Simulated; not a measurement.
Records of electronic-structure calculations.

```
ZnS (F-43m): phonons and vibrational spectra
1.0
     0.00000    2.72180    2.72180
     2.72180    0.00000    2.72180
     2.72180    2.72180    0.00000
Zn S
1 1
Direct
  0.25000 0.25000 0.25000
  0.00000 0.00000 0.00000
# method: DFT PBE, scalar-relativistic, plane waves, PAW
# program: unnamed code
# settings of one run: cutoff 420 eV, 8×8×8 k-mesh, fixed occupations
# cost: 3 runs, 6.3 s in all on 4 threads of Arm Neoverse V2, shared host (the runs of this entry)
# notes: The database entry behind the starting cell differs from later determinations by our own check (about 0.1 % short). These are harmonic frequencies at zero temperature: anharmonic shifts, linewidths and thermal expansion are left out.
# space group after relaxation (within 0.01 Å): F-43m
# volume per atom: 20.2 Å³
# gap on the k-mesh: 2.01 eV
# highest optical mode at the zone centre (no LO-TO term): 260 cm⁻¹
# lowest optical zone-centre mode: 260 cm⁻¹
# imaginary modes at Γ (the only wavevector solved): none
```

[Logs are printed without paths, hosts, clocks, repeated set-up lines and the standing remarks that a program may print on its own settings, such as how far it seeks lower states.]

[Hosts, paths, dates, database ids (printed as entryN), source tags and the programs' standing remarks are cut or masked in the printed files.]
